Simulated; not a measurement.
# HfB2 (P6/mmm): energy less the reference against volume, fitted and tested on a withheld row

System: HfB2 (P6/mmm), 2 B and 1 Hf in the cell. From the study “HfB2 (P6/mmm): zone-centre modes under pressure”.

Method: DFT LDA, scalar-relativistic, plane waves, PAW; PAW set soft_1. Settings shared by all rows: cutoff 420 eV. Spin-orbit coupling is left out, which can matter for the heavy elements here. The PAW files were made for PBE; the program adapts parts of them to the functional of the run, but their partial waves stay those of PBE, an approximation that was not tested in this session. Only the zone centre was solved, so an instability at another wavevector cannot show here.

Each row is one cell with its response, relaxed at fixed volume as far as symmetry leaves anything free; energies are extrapolated to zero smearing, and E0 is that at rest; shape and atoms are relaxed in each cell where symmetry leaves them free; all runs use 15×15×12 k points and Methfessel-Paxton smearing of 0.2 eV.

Computed values, one withheld:

```tsv
volume (Å³/atom)	energy less the reference (meV/atom)
8.5609	96.44
8.7512	59.57
8.9414	32.37
9.1317	13.91
9.3219	3.36
9.417	0.83
9.5121	0.00
9.7024	?
9.8926	12.17
10.083	26.56
```

**Question.** What energy less the reference should the row at volume = 9.7024 Å³/atom hold? Fit a suitable law to the other rows.

**Law.** Energy against volume follows the Birch–Murnaghan form, which is a polynomial in the Eulerian strain: third order, a cubic in t = (V/9.417)^(−2/3) − 1. In symbols, E = c0 + c1 t + c2 t² + c3 t³, with energy less the reference in meV/atom.

**Fit.** Least squares on 9 rows gives c0 = 0.83018, c1 = 248.13, c2 = 18500.9 and c3 = -1026.28.

```tsv
volume (Å³/atom)	t	computed	fit	computed − fit
8.5609	0.065603	96.44	96.442	-0.002
8.7512	0.050098	59.57	59.566	0.004
8.9414	0.035153	32.37	32.371	-0.001
9.1317	0.020722	13.91	13.907	0.003
9.3219	0.0067897	3.36	3.367	-0.007
9.417	0	0.83	0.830	0.000
9.5121	-0.0066764	0.00	-0.001	0.001
9.8926	-0.032313	12.17	12.165	0.005
10.083	-0.044534	26.56	26.563	-0.003
```

The slope vanishes at t = -0.006702, so the minimum lies at V = 9.417 × (1 + t)^(−3/2) = 9.512 Å³/atom. There B = V d²E/dV² = (4/9)(1 + t)² (d²E/dt²) / V = 274 GPa.

**Prediction.** At volume = 9.7024 Å³/atom, t = -0.019708, so the law predicts 3.134 meV/atom. The computed value is 3.14 meV/atom, within one unit of its last digit of the prediction. The row lies between fitted rows, so this is an interpolation. The miss is of the size of the rounding of the printed values.

Measured cost of this study's runs, whether or not they are used above (LDA, HfB2, 3 atoms, cutoff 420 eV), all on 4 threads of Intel Xeon Platinum 8581C at 2.10GHz (Emerald Rapids), shared host:

| run | k-mesh | runs | wall time |
| --- | --- | --- | --- |
| cell relaxation | 9×9×6 | 1 | 1.7 s |
| cell relaxation | 15×15×12 | 11 | 3 to 4.8 s each |
| DFPT phonons | 15×15×12 | 10 | 17 to 25 s each |

[Logs are printed without paths, hosts, clocks, repeated set-up lines and the standing remarks that a program may print on its own settings, such as how far it seeks lower states.]

[Hosts, paths, dates, database ids (printed as entryN), source tags and the programs' standing remarks are cut or masked in the printed files.]
